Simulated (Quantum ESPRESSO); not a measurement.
# Simulated XPS, UPS and emission spectra of AgI, part 7 of 14

What would valence photoemission of AgI look like, and what sets its shape? Spin–orbit coupling is left out of the bands throughout.

Quantum ESPRESSO 7.5; DFT, LDA, plane waves, ultrasoft GBRV pseudopotentials, scalar-relativistic.

So far, gap on the k-mesh (eV): step 2 (the base run: self-consistent run) 1.05; step 6 (scale 1.04) 1.05.

The database entry behind the starting cell differs from later determinations by our own check (about 0.3 % short), so it need not match the best structure at ambient conditions.

### 8. Projected DOS and spectra

projwfc.x splits the states by atom and shell, which the spectra need, since each shell has its own cross section.

projwfc.in reads:

```
&projwfc
  prefix = 'pes'
  outdir = './tmp'
  filpdos = 'pes'
  ngauss = 0
  degauss = 0.00735
  DeltaE = 0.05
  Emin = -30.63
  Emax = 17.37
/
```

Started as:

```bash
$ OMP_NUM_THREADS=1 mpirun -n 4 projwfc.x -nk 4 -in projwfc.in > projwfc.out
```

Log:

```text
[banner, memory and clock lines left out]
Program PROJWFC v.7.5 starts

          URL

     ./tmp/pes.save/

     IMPORTANT: XC functional enforced from input :
     Exchange-correlation= PZ
                           (   1   1   0   0   0   0   0)
     Any further DFT definition will be discarded
     Please, verify this is what you really want

     G-vector sticks info

     Check: negative core charge=   -0.000003

     Gaussian broadening (read from input): ngauss,degauss=   0    0.007350

     Calling projwave ....

  Problem Sizes
  natomwfc =           17
  nbnd     =           21
  nkstot   =           72
  npwx     =         2085
  nkb      =           36

     Atomic states used for projection
     (read from pseudopotential files):

     state #   1: atom   1 (I  ), wfc  1 (l=0 m= 1)
     state #   2: atom   1 (I  ), wfc  2 (l=1 m= 1)
     state #   3: atom   1 (I  ), wfc  2 (l=1 m= 2)
     state #   4: atom   1 (I  ), wfc  2 (l=1 m= 3)
     state #   5: atom   2 (Ag ), wfc  1 (l=0 m= 1)
     state #   6: atom   2 (Ag ), wfc  2 (l=1 m= 1)
     state #   7: atom   2 (Ag ), wfc  2 (l=1 m= 2)
     state #   8: atom   2 (Ag ), wfc  2 (l=1 m= 3)
     state #   9: atom   2 (Ag ), wfc  3 (l=2 m= 1)
     state #  10: atom   2 (Ag ), wfc  3 (l=2 m= 2)
     state #  11: atom   2 (Ag ), wfc  3 (l=2 m= 3)
     state #  12: atom   2 (Ag ), wfc  3 (l=2 m= 4)
     state #  13: atom   2 (Ag ), wfc  3 (l=2 m= 5)
     state #  14: atom   2 (Ag ), wfc  4 (l=0 m= 1)
     state #  15: atom   2 (Ag ), wfc  5 (l=1 m= 1)
     state #  16: atom   2 (Ag ), wfc  5 (l=1 m= 2)
     state #  17: atom   2 (Ag ), wfc  5 (l=1 m= 3)

 k =   0.0000000000  0.0000000000  0.0000000000
==== e(   1) =   -85.43986 eV ====
     psi = 0.999*[#   5]
    |psi|^2 = 1.000
==== e(   2) =   -49.01781 eV ====
     psi = 0.333*[#   6]+0.333*[#   7]+0.333*[#   8]
    |psi|^2 = 1.000
==== e(   3) =   -49.01781 eV ====
     psi = 0.333*[#   6]+0.333*[#   7]+0.333*[#   8]
    |psi|^2 = 1.000
==== e(   4) =   -49.01781 eV ====
     psi = 0.333*[#   6]+0.333*[#   7]+0.333*[#   8]
    |psi|^2 = 1.000
==== e(   5) =    -7.87531 eV ====
     psi = 0.812*[#   1]+0.187*[#  14]
    |psi|^2 = 0.999
==== e(   6) =     0.80166 eV ====
     psi = 0.229*[#  10]+0.229*[#  11]+0.229*[#  13]+0.102*[#   2]+0.102*[#   3]
          +0.102*[#   4]+0.002*[#  15]+0.002*[#  16]+0.002*[#  17]
    |psi|^2 = 0.999
==== e(   7) =     0.80166 eV ====
     psi = 0.229*[#  10]+0.229*[#  11]+0.229*[#  13]+0.102*[#   2]+0.102*[#   3]
          +0.102*[#   4]+0.002*[#  15]+0.002*[#  16]+0.002*[#  17]
    |psi|^2 = 0.999
==== e(   8) =     0.80166 eV ====
     psi = 0.229*[#  10]+0.229*[#  11]+0.229*[#  13]+0.102*[#   2]+0.102*[#   3]
          +0.102*[#   4]+0.002*[#  15]+0.002*[#  16]+0.002*[#  17]
    |psi|^2 = 0.999
==== e(   9) =     1.89959 eV ====
     psi = 0.498*[#   9]+0.498*[#  12]
    |psi|^2 = 0.997
==== e(  10) =     1.89959 eV ====
     psi = 0.498*[#   9]+0.498*[#  12]
    |psi|^2 = 0.997
==== e(  11) =     4.87955 eV ====
     psi = 0.224*[#   2]+0.224*[#   3]+0.224*[#   4]+0.104*[#  10]+0.104*[#  11]
          +0.104*[#  13]+0.005*[#  15]+0.005*[#  16]+0.005*[#  17]
    |psi|^2 = 0.999
==== e(  12) =     4.87955 eV ====
     psi = 0.224*[#   2]+0.224*[#   3]+0.224*[#   4]+0.104*[#  10]+0.104*[#  11]
          +0.104*[#  13]+0.005*[#  15]+0.005*[#  16]+0.005*[#  17]
    |psi|^2 = 0.999
==== e(  13) =     4.87955 eV ====
     psi = 0.224*[#   2]+0.224*[#   3]+0.224*[#   4]+0.104*[#  10]+0.104*[#  11]
          +0.104*[#  13]+0.005*[#  15]+0.005*[#  16]+0.005*[#  17]
    |psi|^2 = 0.999
==== e(  14) =     5.92843 eV ====
     psi = 0.806*[#  14]+0.183*[#   1]
    |psi|^2 = 0.989
==== e(  15) =    10.56784 eV ====
     psi = 0.294*[#  15]+0.294*[#  16]+0.294*[#  17]+0.006*[#   2]+0.006*[#   3]
          +0.006*[#   4]
    |psi|^2 = 0.901
==== e(  16) =    10.56784 eV ====
     psi = 0.294*[#  15]+0.294*[#  16]+0.294*[#  17]+0.006*[#   2]+0.006*[#   3]
          +0.006*[#   4]
    |psi|^2 = 0.901
[...]
psi = 0.294*[#  15]+0.294*[#  16]+0.294*[#  17]+0.006*[#   2]+0.006*[#   3]
          +0.006*[#   4]
[...]
psi = 0.005*[#  14]+0.004*[#   1]
[...]
psi = 0.002*[#   9]+0.002*[#  12]
[...]
psi = 0.002*[#   9]+0.002*[#  12]
[...]
psi = 0.015*[#  15]+0.015*[#  16]+0.015*[#  17]
[...]
k =   0.0589255651  0.0589255651 -0.0589255651
[...]
psi = 0.998*[#   5]
[...]
psi = 0.333*[#   6]+0.333*[#   7]+0.333*[#   8]
[...]
psi = 0.333*[#   6]+0.333*[#   7]+0.333*[#   8]
[...]
psi = 0.333*[#   6]+0.333*[#   7]+0.333*[#   8]
[...]
psi = 0.806*[#   1]+0.170*[#  14]+0.007*[#  15]+0.007*[#  16]+0.007*[#  17]

[...]
psi = 0.221*[#  10]+0.221*[#  11]+0.221*[#  13]+0.106*[#   2]+0.106*[#   3]
          +0.106*[#   4]+0.012*[#  14]+0.001*[#  15]+0.001*[#  16]+0.001*[#  17]

[...]
psi = 0.228*[#  10]+0.228*[#  11]+0.228*[#  13]+0.102*[#   2]+0.102*[#   3]
          +0.102*[#   4]+0.002*[#  15]+0.002*[#  16]+0.002*[#  17]+0.002*[#   9]
          +0.002*[#  12]
[...]
psi = 0.228*[#  10]+0.228*[#  11]+0.228*[#  13]+0.102*[#   2]+0.102*[#   3]
          +0.102*[#   4]+0.002*[#  15]+0.002*[#  16]+0.002*[#  17]+0.002*[#   9]
          +0.002*[#  12]
[...]
psi = 0.495*[#   9]+0.495*[#  12]+0.002*[#  10]+0.002*[#  11]+0.002*[#  13]

[...]
psi = 0.495*[#   9]+0.495*[#  12]+0.002*[#  10]+0.002*[#  11]+0.002*[#  13]

[...]
psi = 0.176*[#   2]+0.176*[#   3]+0.176*[#   4]+0.109*[#  14]+0.105*[#  10]
          +0.105*[#  11]+0.105*[#  13]+0.031*[#   1]+0.005*[#  15]+0.005*[#  16]
          +0.005*[#  17]
[...]
+0.103*[#  13]+0.007*[#  15]+0.007*[#  16]+0.007*[#  17]+0.001*[#   9]
          +0.001*[#  12]
[...]
+0.103*[#  13]+0.007*[#  15]+0.007*[#  16]+0.007*[#  17]+0.001*[#   9]
          +0.001*[#  12]
[...]
+0.015*[#  15]+0.015*[#  16]+0.015*[#  17]+0.006*[#  10]+0.006*[#  11]
          +0.006*[#  13]
[...]
+0.011*[#   3]+0.011*[#   4]+0.003*[#   1]+0.001*[#   5]
[...]
+0.008*[#   4]
[...]
+0.008*[#   4]
[...]
psi = 0.010*[#  15]+0.010*[#  16]+0.010*[#  17]+0.004*[#  14]
[...]
k =   0.1178511302  0.1178511302 -0.1178511302
[...]
psi = 0.994*[#   5]+0.001*[#  15]+0.001*[#  16]+0.001*[#  17]
[...]
+0.004*[#  17]+0.003*[#  14]
[...]
+0.002*[#  11]+0.002*[#  13]
[...]
+0.002*[#   3]+0.002*[#   4]
[...]
k =   0.2946278255  0.1767766953 -0.1767766953
[...]
psi = 0.995*[#   5]
[...]
+0.005*[#  16]+0.005*[#  17]
[...]
+0.002*[#  11]+0.002*[#  13]
[...]
+0.005*[#   3]+0.005*[#   4]
[...]
psi = 0.006*[#  14]+0.001*[#   1]
[...]
k =   0.3535533906  0.2357022604 -0.2357022604
[...]
psi = 0.995*[#   5]+0.001*[#   2]+0.001*[#   3]+0.001*[#   4]
[...]
+0.013*[#   9]+0.013*[#  12]+0.001*[#   1]+0.001*[#   5]
[...]
k =  -0.2946278255 -0.4124789557  0.4124789557
[...]
psi = 0.996*[#   5]+0.001*[#   2]+0.001*[#   3]+0.001*[#   4]
[...]
+0.004*[#  14]+0.002*[#   2]+0.002*[#   3]+0.002*[#   4]
[...]
k =  -0.2357022604 -0.3535533906  0.3535533906
[...]
psi = 0.996*[#   5]+0.001*[#   2]+0.001*[#   3]+0.001*[#   4]
[...]
k =  -0.1767766953 -0.2946278255  0.2946278255
[...]
psi = 0.995*[#   5]
[...]
k =  -0.1178511302 -0.2357022604  0.2357022604
[...]
psi = 0.994*[#   5]+0.001*[#  15]+0.001*[#  16]+0.001*[#  17]
[...]
psi = 0.995*[#   5]+0.001*[#  15]+0.001*[#  16]+0.001*[#  17]
[...]
psi = 0.996*[#   5]
[...]
psi = 0.007*[#  15]+0.007*[#  16]+0.007*[#  17]+0.002*[#   1]
[...]
psi = 0.005*[#  14]+0.001*[#   1]
[...]
psi = 0.499*[#   9]+0.499*[#  12]
[...]
psi = 0.001*[#   9]+0.001*[#  12]
[...]
psi = 0.003*[#  14]+0.003*[#   1]
[...]
k =  -0.2357022604 -0.4714045208  0.4714045208
[...]
psi = 0.995*[#   5]+0.001*[#   2]+0.001*[#   3]+0.001*[#   4]
[...]
k =  -0.1767766953 -0.4124789557  0.4124789557
[...]
psi = 0.995*[#   5]+0.001*[#   2]+0.001*[#   3]+0.001*[#   4]
[...]
k =  -0.1178511302 -0.3535533906  0.3535533906
[...]
psi = 0.995*[#   5]+0.001*[#   2]+0.001*[#   3]+0.001*[#   4]
[...]
+0.017*[#   9]+0.017*[#  12]+0.001*[#   5]+0.001*[#   1]
[...]
+0.004*[#  14]+0.002*[#   2]+0.002*[#   3]+0.002*[#   4]
[...]
==== e(  19) =    14.81496 eV 
[... cut ...]
[...]
k =   0.4124789557  0.1767766953 -0.0589255651
[...]
psi = 0.994*[#   5]
[...]
+0.012*[#  16]+0.012*[#  17]+0.003*[#   1]+0.001*[#   5]
[...]
k =  -0.2357022604 -0.4714045208  0.5892556510
[...]
psi = 0.994*[#   5]+0.001*[#   2]+0.001*[#   3]+0.001*[#   4]
[...]
+0.018*[#  16]+0.018*[#  17]+0.001*[#   1]+0.001*[#   5]
[...]
+0.001*[#  14]
[...]
+0.001*[#  13]
[...]
+0.001*[#   4]
[...]
k =  -0.1767766953 -0.4124789557  0.5303300859
[...]
psi = 0.995*[#   5]+0.001*[#   2]+0.001*[#   3]+0.001*[#   4]
[...]
psi = 0.333*[#   6]+0.333*[#   7]+0.333*[#   8]
[...]
psi = 0.333*[#   6]+0.333*[#   7]+0.333*[#   8]
[...]
+0.035*[#  12]
[...]
+0.004*[#  13]
[...]
+0.002*[#  13]
[...]
+0.007*[#   4]+0.006*[#  14]+0.004*[#   1]
[...]
k =  -0.1178511302 -0.3535533906  0.4714045208
[...]
psi = 0.995*[#   5]+0.001*[#   2]+0.001*[#   3]+0.001*[#   4]
[...]
psi = 0.333*[#   6]+0.333*[#   7]+0.333*[#   8]
[...]
psi = 0.333*[#   6]+0.333*[#   7]+0.333*[#   8]
[...]
psi = 0.333*[#   6]+0.333*[#   7]+0.333*[#   8]
[...]
+0.007*[#  10]+0.007*[#  11]+0.007*[#  13]
[...]
+0.004*[#  16]+0.004*[#  17]
[...]
+0.017*[#  16]+0.017*[#  17]
[...]
+0.001*[#  16]+0.001*[#  17]
[...]
+0.004*[#  14]+0.002*[#   2]+0.002*[#   3]+0.002*[#   4]
[...]
+0.009*[#  15]+0.009*[#  16]+0.009*[#  17]
[...]
+0.049*[#  17]+0.034*[#  14]+0.007*[#   1]
[...]
+0.085*[#  13]+0.037*[#   9]+0.037*[#  12]+0.035*[#  15]+0.035*[#  16]
          +0.035*[#  17]+0.002*[#  14]
[...]
+0.056*[#   2]+0.056*[#   3]+0.056*[#   4]+0.001*[#  10]+0.001*[#  11]
          +0.001*[#  13]
[...]
+0.050*[#   4]+0.015*[#  14]+0.006*[#   1]+0.003*[#  10]+0.003*[#  11]
          +0.003*[#  13]+0.001*[#   9]+0.001*[#  12]
[...]
+0.047*[#   2]+0.047*[#   3]+0.047*[#   4]+0.001*[#   5]+0.001*[#  10]
          +0.001*[#  11]+0.001*[#  13]
[...]
+0.045*[#   4]+0.009*[#  14]+0.008*[#   1]+0.002*[#  10]+0.002*[#  11]
          +0.002*[#  13]
[...]
+0.006*[#   3]+0.006*[#   4]+0.006*[#  14]
[...]
+0.003*[#   3]+0.003*[#   4]
[...]
psi = 0.005*[#  15]+0.005*[#  16]+0.005*[#  17]+0.002*[#   1]
[...]
psi = 0.022*[#  15]+0.022*[#  16]+0.022*[#  17]+0.010*[#  14]+0.009*[#   2]
          +0.009*[#   3]+0.009*[#   4]+0.002*[#   1]
[...]
k =  -0.0589255651 -0.2946278255  0.4124789557
[...]
psi = 0.994*[#   5]+0.001*[#   2]+0.001*[#   3]+0.001*[#   4]
[...]
psi = 0.333*[#   6]+0.333*[#   7]+0.333*[#   8]
[...]
psi = 0.333*[#   6]+0.333*[#   7]+0.333*[#   8]
    |psi|^2 = 1.000
==== e(   4) =   -49.01734 eV ====
     psi = 0.333*[#   6]+0.333*[#   7]+0.333*[#   8]
    |psi|^2 = 1.000
==== e(   5) =    -7.60276 eV ====
     psi = 0.795*[#   1]+0.051*[#  15]+0.051*[#  16]+0.051*[#  17]+0.032*[#  14]
          +0.006*[#  10]+0.006*[#  11]+0.006*[#  13]
    |psi|^2 = 0.999
==== e(   6) =     0.82739 eV ====
     psi = 0.156*[#   2]+0.156*[#   3]+0.156*[#   4]+0.109*[#  14]+0.086*[#  10]
          +0.086*[#  11]+0.086*[#  13]+0.046*[#   9]+0.046*[#  12]+0.023*[#  15]
          +0.023*[#  16]+0.023*[#  17]+0.001*[#   1]+0.001*[#   5]
    |psi|^2 = 0.998
==== e(   7) =     0.95699 eV ====
     psi = 0.164*[#  10]+0.164*[#  11]+0.164*[#  13]+0.121*[#   2]+0.121*[#   3]
          +0.121*[#   4]+0.044*[#  14]+0.041*[#   9]+0.041*[#  12]+0.006*[#  15]
          +0.006*[#  16]+0.006*[#  17]
    |psi|^2 = 0.998
==== e(   8) =     1.04762 eV ====
     psi = 0.190*[#  10]+0.190*[#  11]+0.190*[#  13]+0.110*[#   2]+0.110*[#   3]
          +0.110*[#   4]+0.024*[#   9]+0.024*[#  12]+0.016*[#  14]+0.011*[#  15]
          +0.011*[#  16]+0.011*[#  17]
    |psi|^2 = 0.998
==== e(   9) =     1.88053 eV ====
     psi = 0.408*[#   9]+0.408*[#  12]+0.058*[#  10]+0.058*[#  11]+0.058*[#  13]
          +0.002*[#  14]+0.001*[#   2]+0.001*[#   3]+0.001*[#   4]
    |psi|^2 = 0.996
==== e(  10) =     1.92609 eV ====
     psi = 0.388*[#   9]+0.388*[#  12]+0.071*[#  10]+0.071*[#  11]+0.071*[#  13]
          +0.004*[#  14]+0.002*[#   2]+0.002*[#   3]+0.002*[#   4]
    |psi|^2 = 0.997
==== e(  11) =     2.48643 eV ====
     psi = 0.233*[#  10]+0.233*[#  11]+0.233*[#  13]+0.067*[#  14]+0.054*[#   2]
          +0.054*[
```

It took 1.6 s on 4 MPI ranks of Intel Xeon Platinum 8488C (Sapphire Rapids), shared host.

This step gave:

```yaml
gap_from_the_dos_mesh: 1.049 eV
share_of_occupied_states_in_no_projected_shell: 0.0022 of the occupied states in the window
```

Maxima picked by a test of local sharpness, so broad peaks and shoulders can be missing; peaks within 0.45 eV of a curve's cut are left out. Valence peaks, by row:

| photon energy (eV) | binding energy (eV) | height (% of the maximum within 13 eV) | main shell | its share (%) |
| --- | --- | --- | --- | --- |
| 21.2 | 3.91 | 76.1 | Ag 4d | 59.66 |
| 21.2 | 2.96 | 100 | Ag 4d | 98.89 |
| 21.2 | 1.46 | 19.36 | I 5p | 53.91 |
| 21.2 | 1.26 | 19.83 | I 5p | 57.27 |
| 21.2 | 0.8595 | 19.18 | I 5p | 62.75 |
| 40.8 | 3.91 | 47.54 | Ag 4d | 96.51 |
| 40.8 | 2.96 | 100 | Ag 4d | 99.94 |
| 40.8 | 1.51 | 9.549 | Ag 4d | 94.1 |
| 1487 | 12.46 | 17.4 | I 5s | 92.35 |
| 1487 | 3.91 | 57.1 | Ag 4d | 80 |
| 1487 | 2.96 | 100 | Ag 4d | 99.49 |
| 1487 | 1.51 | 12.84 | Ag 4d | 69.69 |
| 1487 | 1.31 | 12.71 | Ag 4d | 66.94 |
| 9252 | 12.46 | 100 | I 5s | 97.89 |
| 9252 | 3.91 | 60.83 | I 5p | 59.04 |
| 9252 | 2.96 | 49.76 | Ag 4d | 96.06 |
| 9252 | 1.26 | 18.48 | I 5p | 72.23 |
| 9252 | 0.8595 | 18.28 | I 5p | 77.36 |

Spectra as before, but with a recipe of its own (widths, and in some runs the light), which changes peak heights and what is resolved: Gaussian 0.15 eV, Lorentzian 0.05 eV plus 0 times the binding energy, linear light, analyser at 54.7°, Fermi edge at 20 K; some photon energies differ too.

Side by side:

| quantity | this run | base run | difference |
| --- | --- | --- | --- |
| gap from the DOS mesh (eV) | 1.049 | 1.048 | 1.0e-3 |

(Part 7 of 14 ends here.)

[Logs are printed without paths, hosts, clocks, repeated set-up lines and the standing remarks that a program may print on its own settings, such as how far it seeks lower states.]

[Hosts, paths, dates, database ids (printed as entryN), source tags and the programs' standing remarks are cut or masked in the printed files.]

[Maps of the electrostatic potential energy from the unnamed code leave out the sawtooth potential of an applied field or a dipole correction, so their vacuum need not be flat; work functions include it.]

[Peak lists hold at most the 14 tallest peaks of each spectrum; further lines can be left out.]
